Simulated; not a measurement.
# V_N (site 1) in Be3N2 (P6_3/mmc), charge +1, part 2 of 2

One charge state (+1) of a vacancy in Be3N2 (P6_3/mmc), run in a cell of 120 host atoms with 1 N taken out.

Plane-wave PAW DFT, PBEsol; relaxation and single points of a defect supercell at fixed charge in a uniform background.

So far: The structure; Relaxing the atoms, PBEsol.

## Step 3: Single point

Level of this step: plane-wave PAW DFT, PBEsol; single point of a charged defect supercell on the structure relaxed with PBEsol.

The relaxed structure is kept and the sampling changed to a 2×2×2 shifted mesh. This run also reports how far each state near the gap is spread.

The sampling is now a 2×2×2 shifted mesh.

File qp1.point/input.yaml:

```yaml
crystal:
  checkpoint: "../qp1.relax.run"
  host: checkpoint
total_charge: 1
basis:
  ecutwfc: 420
  xc_grid: 2
hamiltonian:
  xc: pbesol
kpoints:
  mp_grid: { grid: [2, 2, 2], shift: [0.5, 0.5, 0.5] }
scf:
  occupations: { method: fermi_dirac, width: 0.01 }
  max_iter: 100
output:
  forces: true
  eigenvalues: true
  charged_corrections:
    epsilon: [4.54, 4.54, 5.47]
    static_epsilon: [11.71, 11.71, 32.82]
    defect_position: [0.5, 0.5, 0.5]
  eigenstates: { localisation: true }
  populations: true
  band_densities: [{ bands: [v1, v1] }, { bands: [c1, c1] }]
  write_density: true
  write_potential: true
  volumetric_format: npy
checkpoint:
  read: "../qp1.relax.run"
  write: "../qp1.point.run"
  compress: false
  write_wavefunctions: false
  write_every: 100000
```

Run with:

```
> dft run input.yaml --threads 4 --pin off --max-ram 7536MiB --backend cpu --events-out ev --progress --plain --runs-dir out
```

Numbers of over 12 decimals in the logs are rounded to 6 here.

What it wrote:

```text
[...]
crystal.checkpoint: the structure is that of <dir>, a `relax` run, at its step 6: its result, under pbesol at a charge of 1 e; 119 atoms read, 0 with a starting moment; crystal.structure_sha256 for this input is
[...]
Crystal: 119 atoms, lattice volume = 812.349 Å³
Basis set: ecut = 420 eV, 15933 PW (Γ), exchange–correlation on 144×144×144 points (8 copies of the dense FFT grid, shifted against one another)
Bands: 308, of which v1, the nominal top of the filled ones, is band 189 counted from 1 (188 counted from 0)
Symmetry: 1 space group operations
[...]
k-points: 4 of 8 (time reversal used)
[...]
iter 1 solved again at ethr=2.47e-7 eV; its pass at ethr=3.10e-3 eV (dr2=9.35e-4 eV) is discarded
[...]
SCF iter   6: F=-24433.482200 eV  HF=-24433.482200 eV  |F-HF|=2.98e-9  |Δ(HF+E_count)|=   1.37e-8  Δρ=6.22e-7  dr2=3.97e-9  ethr=1.30e-11  ⟨swp⟩=21.2  Hψ=9335  notcnv=0
SCF 1 converged in 6 iterations: F = -24433.482200 eV  dr2 = 3.97e-9
[...]
SCF converged after 6 iterations
Free energy (F): -24433.482200 eV
[...]
Internal energy: -24433.482200 eV  (E = F + TS)
E sigma→0 (E₀):  -24433.482200 eV
Fermi energy:    9.836927 eV
[...]
--- Forces (eV/Å), atoms counted from 1 ---
  atom   1  Be    -0.00033527    -0.00418739     0.00087478
  atom   2  Be     0.00024721    -0.00559821    -0.00131165
  [... 3 atoms left out ...]
  atom   6  Be     0.00040628    -0.01136082    -0.00993041
  [... 16 atoms left out ...]
  atom  23  N      0.02140177     0.00109448     0.01265262
  [... 18 atoms left out ...]
  atom  42  Be    -0.00331964    -0.01255703    -0.00393462
  [... 11 atoms left out ...]
  atom  54  N      0.00970090     0.00156151     0.00045682
  [... 15 atoms left out ...]
  atom  70  Be     0.00276496    -0.00895590    -0.00340437
  [... 23 atoms left out ...]
  atom  94  Be    -0.00530384     0.01002142     0.00421001
  atom  95  Be     0.00432833     0.01078393     0.00426250
  [... 5 atoms left out ...]
  atom 101  Be     0.00075808     0.01198264     0.00771984
  [... 1 atom left out ...]
  atom 103  Be     0.00018238     0.00237608    -0.00768976
  [... 2 atoms left out ...]
  atom 106  Be     0.00028738    -0.00266163     0.00790611
  [... 13 atoms left out ...]
  max |Σ_I F_I| component: 3.11e-5 eV/Å
[...]
F Makov-Payne    = n/a  (the rows are of the electrons' constant alone; dft place-levels tells what screens the charge)
[...]
--- Band table (eV) ---
[...]
[... further k-points left out ...]
--- Löwdin populations: 119 sites ---
  site symbol       q [e]
     0     Be      0.5201
     1     Be      0.5197
  [... 3 atoms left out ...]
     5     Be      0.6198
  [... 16 atoms left out ...]
    22      N      6.7933
  [... 18 atoms left out ...]
    41     Be      0.6200
  [... 11 atoms left out ...]
    53      N      6.7939
  [... 15 atoms left out ...]
    69     Be      0.6198
  [... 23 atoms left out ...]
    93     Be      0.6202
    94     Be      0.6201
  [... 5 atoms left out ...]
   100     Be      0.6200
  [... 1 atom left out ...]
   102     Be      0.5417
  [... 2 atoms left out ...]
   105     Be      0.5417
  [... 13 atoms left out ...]
  spilling = 0.050596 (of n_electrons = 378.000000)
--- Band densities, each state counted as filled ---
  window                                       electrons  max residual (eV)  cut levels
  bands: [v1, v1]                               2.000000             3.0e-9           0
  bands: [c1, c1]                               2.000000             1.7e-5           0
```

It took 2.4 min on 4 threads of Arm Neoverse V1, shared host; peak memory 4.6 GiB.

Under PBEsol at a 2×2×2 shifted mesh the largest force component on this structure is 0.11 eV/Å, so it isn't at rest in these settings.

From eigenstates.tsv, first k-point; energies on the run's zero. The participation number counts the atoms that a state is spread over, of 119; bands count from 0.

```tsv
spin	band	energy (eV)	occupation	participation	largest share on	share
both	183	7.139	2.00	48.5	N26	0.04
both	184	7.187	2.00	60.7	N26	0.04
both	185	7.223	2.00	66.5	N53	0.02
both	186	7.241	2.00	54.8	N59	0.03
both	187	7.517	2.00	60.3	N26	0.03
both	188	8.151	2.00	24.0	Be94	0.07
both	189	11.557	0.00	26.6	Be6	0.09
both	190	11.741	0.00	17.4	Be70	0.11
both	191	11.788	0.00	21.6	Be103	0.10
both	192	12.210	0.00	108.0	Be11	0.01
both	193	12.228	0.00	85.5	Be14	0.02
```

Under PBEsol at the first k-point of a 2×2×2 shifted mesh, the highest filled state is spread over 24 of 119 atoms, and the lowest empty one, 3.41 eV above it, is spread over 27 of 119 atoms.

Löwdin populations of the atoms near the centre, and their excess over far atoms of the same element, which can also hold differences between inequivalent host sites (the log counts sites from 0):

```tsv
atom	distance from the centre (Å)	electrons	excess
Be6	1.93	0.620	0.100
Be42	1.93	0.620	0.101
Be94	1.93	0.620	0.101
Be70	1.93	0.620	0.100
Be95	1.93	0.620	0.101
Be101	1.93	0.620	0.101
Be106	2.35	0.542	0.022
Be103	2.36	0.542	0.022
```

Smooth density of the highest filled band in the ac plane at fractional y = 0.500, through the centre, with atoms of Be and N within 0.45 Å of it.

Ten steps, logarithmic in the rise over the least value, from '_' (0.00 × 1e-2 Å⁻³) to '@' (9.03 × 1e-2 Å⁻³), each cell a mean:
```
______________________..--##%%++::______________________
______________________..--++**==::..____....____________
________________________..::::::..__..----::..__________
______________________..::------::..::++++==::..________
________..::..______..--==++++++++====####++--..________
____..::::--::..____::--======++**%%%%@@%%++::__________
____..::::....______..::::::--::++%%@@++++--..__________
______________________..--++++==::==++==::..____________
__________________..--++**######**==::======::..________
....______________--++##%%%%%%%%%%%%**==**++--::..______
----..____..::..__==##%%@@@@@@@@@@@@##--++++==::..____..
==--::....::----..++%%@@@@@@@@@@@@@@##----==--::....::--
--....__..--====--++%%@@@@@@@@@@@@%%**--..----..__..::==
..______..--==++++++%%@@@@@@@@@@%%##++::__....______..::
________..::==++++--++####%%%%####**==..________________
__________..::--==--::--++****++==--..__________________
______________..--**##++::--==--..______________....____
__________..--++##%%@@%%++--::----::..____..::::--::____
__________..==**%%##****++++++++==--..____..--::....____
__________::==++**++::--========--::________....________
__________..::====--..__..::::::..______________________
____________..::::..__..::--==--..______________________
______________________..==**##++::______________________
________________________--**##==..______________________
```
Columns run along a (9.8 Å), rows up along c (9.7 Å). Atoms in or near the plane, at fractional coordinates: Be at (0.34, 0.08), Be at (0.16, 0.58), Be at (0.17, 0.92), Be at (0.32, 0.42), Be at (0.00, 0.25), Be at (0.00, 0.75), N at (0.00, 0.00), N at (0.00, 0.50), N at (0.33, 0.25), N at (0.17, 0.75), Be at (0.83, 0.08), Be at (0.68, 0.58), Be at (0.67, 0.92), Be at (0.84, 0.42) and more.

Smooth density of the lowest empty band in the ac plane at fractional y = 0.500, through the centre, with atoms of Be and N within 0.45 Å of it.

Ten steps, logarithmic in the rise over the least value, from '_' (0.00 × 1e-2 Å⁻³) to '@' (4.16 × 1e-2 Å⁻³), each cell a mean:
```
++--..__....____........--++**++::....__..::------::..==
::..________....::::::::..::::....::..::======++====::..
..____..____....::::------::::::----::==++++++++++==--::
::::........__....::----==========--::==++++++========--
--::..::--::______..::--==++**++++++==++++++==----------
..____..--::__________..--======++**##**++--....____....
::....::==--..__....::::--++++==--**##**==::......::::::
::::....::..__..--==++++**####**++==================----
........____..--==**################====******++++====--
........____::--++##%%%%%%######%%@@##++####****++==--::
==--..........::++##%%%%%%**++##@@@@@@++++****++++==----
++==..::--==--..==%%@@@@%%**==##@@@@@@**----====--::::==
++--::--==++++====%%@@@@%%**++##%%@@%%##--..::--::..::==
::::==++++****##****@@@@%%##**##%%%%%%**==::..__......::
..--==++++****##**==##%%%%######%%####**==--..____......
::--====++++++++++--==****########**++==--::____......::
----------------==**++--++**##**++==--::..__..----....::
......______..--++####++----==--..__________..==::..__..
::::::::::::--==**++**++++++++++--::..______..--::....::
------======++++++==--====++++++==--::....__..::::..::::
::--====++++++++++--::--------==------::....____........
..::--==++++++++==::::::::......::----::::....__________
==::::--======--::..::..::====--::::::::..__________..--
++--..::----::..__......==**##**--......____..::::__::==
```
Columns run along a (9.8 Å), rows up along c (9.7 Å). Atoms in or near the plane, at fractional coordinates: Be at (0.34, 0.08), Be at (0.16, 0.58), Be at (0.17, 0.92), Be at (0.32, 0.42), Be at (0.00, 0.25), Be at (0.00, 0.75), N at (0.00, 0.00), N at (0.00, 0.50), N at (0.33, 0.25), N at (0.17, 0.75), Be at (0.83, 0.08), Be at (0.68, 0.58), Be at (0.67, 0.92), Be at (0.84, 0.42) and more.

Valence density in the ac plane at fractional y = 0.500, through the centre, with atoms of Be and N within 0.45 Å of it. It is the smooth field of the valence electrons, not physical close to the nuclei.

Values in e/Å³, 13 rows by 16 columns, each cell a mean:
```
2.0 0.7 0.2 0.2 0.2 0.1 0.3 1.6 2.0 0.7 0.2 0.2 0.2 0.1 0.3 1.5
0.3 0.3 0.4 0.3 0.1 0.1 0.1 0.2 0.3 0.3 0.4 0.3 0.1 0.1 0.1 0.2
0.2 0.7 2.2 1.6 0.3 0.1 0.1 0.2 0.2 0.7 2.1 1.6 0.3 0.1 0.1 0.2
0.2 0.9 2.7 2.0 0.3 0.1 0.2 0.2 0.2 0.9 2.7 2.1 0.4 0.1 0.2 0.2
0.2 0.3 0.5 0.4 0.1 0.1 0.1 0.1 0.1 0.3 0.6 0.5 0.2 0.1 0.1 0.2
1.4 0.5 0.2 0.2 0.2 0.1 0.1 0.1 0.1 0.2 0.1 0.2 0.2 0.1 0.3 1.1
3.0 0.9 0.2 0.2 0.2 0.2 0.2 0.1 0.1 0.1 0.2 0.2 0.2 0.2 0.5 2.4
0.8 0.3 0.1 0.1 0.2 0.2 0.2 0.1 0.1 0.1 0.1 0.1 0.2 0.1 0.3 0.7
0.2 0.1 0.1 0.1 0.5 1.0 0.5 0.2 0.1 0.1 0.1 0.1 0.5 1.0 0.5 0.2
0.1 0.2 0.1 0.2 1.5 3.3 1.7 0.3 0.1 0.2 0.1 0.2 1.5 3.3 1.7 0.3
0.2 0.2 0.1 0.1 0.7 1.5 0.8 0.2 0.2 0.1 0.1 0.1 0.7 1.6 0.8 0.2
0.4 0.2 0.1 0.1 0.2 0.2 0.3 0.4 0.4 0.2 0.1 0.1 0.2 0.2 0.3 0.4
2.6 0.7 0.2 0.2 0.2 0.2 0.5 2.1 2.7 0.8 0.2 0.2 0.2 0.2 0.5 2.1
```
Columns run along a (9.8 Å), rows up along c (9.7 Å). Atoms in or near the plane, at fractional coordinates: Be at (0.34, 0.08), Be at (0.16, 0.58), Be at (0.17, 0.92), Be at (0.32, 0.42), Be at (0.00, 0.25), Be at (0.00, 0.75), N at (0.00, 0.00), N at (0.00, 0.50), N at (0.33, 0.25), N at (0.17, 0.75), Be at (0.83, 0.08), Be at (0.68, 0.58), Be at (0.67, 0.92), Be at (0.84, 0.42) and more.

From the caveats of place-levels on the PBEsol run of this state at a 2×2×2 shifted mesh, each cut to its opening words:

- charge +1: it parts from the run at its places by a charge that spreads by about 2.4 Å along one vector (1.5 Å or more is wide), by its potential at epsilon [4.54, 4.54, [...]

## Step 4: What came out

```yaml
charge: +1
total_moment: none, the run has no spin polarisation
energy_gained_in_the_first_finished_relaxation_of_this_state_as_set_up: 3.10 eV, from the randomly displaced start
largest_displacement_from_the_ideal_sites: 0.13 Å
atoms_nearest_to_the_centre: Be 1.93, Be 1.93, Be 1.93, Be 1.93, Be 1.93, Be 1.93 Å
highest_filled_state_at_the_first_k_point: spread over 24 of 119 atoms
lowest_empty_state_at_the_first_k_point: 3.41 eV above it, spread over 27 of 119 atoms
```

**Reading.** At charge +1 the cell relaxes by 3.10 eV from its start (a figure that depends in part on that start) in its first finished relaxation; after the last one (PBEsol) atoms stand up to 0.13 Å from the ideal sites; at the first k-point the highest filled state is spread over 24 of 119 atoms and the lowest empty one lies 3.41 eV above it. place-levels (PBEsol) holds charge +1 at 0 μB, and puts (+2/+1) at 0.34 eV (no change of the lowest state) and (+1/0) at 3.34 eV above the valence top, with a gap of 3.25 eV. The energy fell by 3.096 eV from the randomly displaced start; against the sites as typed, Be6 ends farthest off, by 0.13 Å, once the mean shift is taken out. Against a neutral run at the same places, place-levels reads the difference in charge as wide (2.35 Å where it is widest against the cell, wide from 1.47 Å); the carrier so read can be that of either run. What this leaves open: PBEsol makes the gap too small and tends to spread out bound carriers; force components of up to 0.11 eV/Å remain in a run at the final settings.

[Logs are printed without paths, hosts, clocks, repeated set-up lines and the standing remarks that a program may print on its own settings, such as how far it seeks lower states.]

[Hosts, paths, dates, database ids (printed as entryN), source tags and the programs' standing remarks are cut or masked in the printed files.]

[A defect's name tells the site on which it was built; relaxed atoms can leave that site.]

[For some hosts the program warned that the k-mesh of the response run may be too coarse for force constants and the static dielectric constant; such warnings are not shown here.]
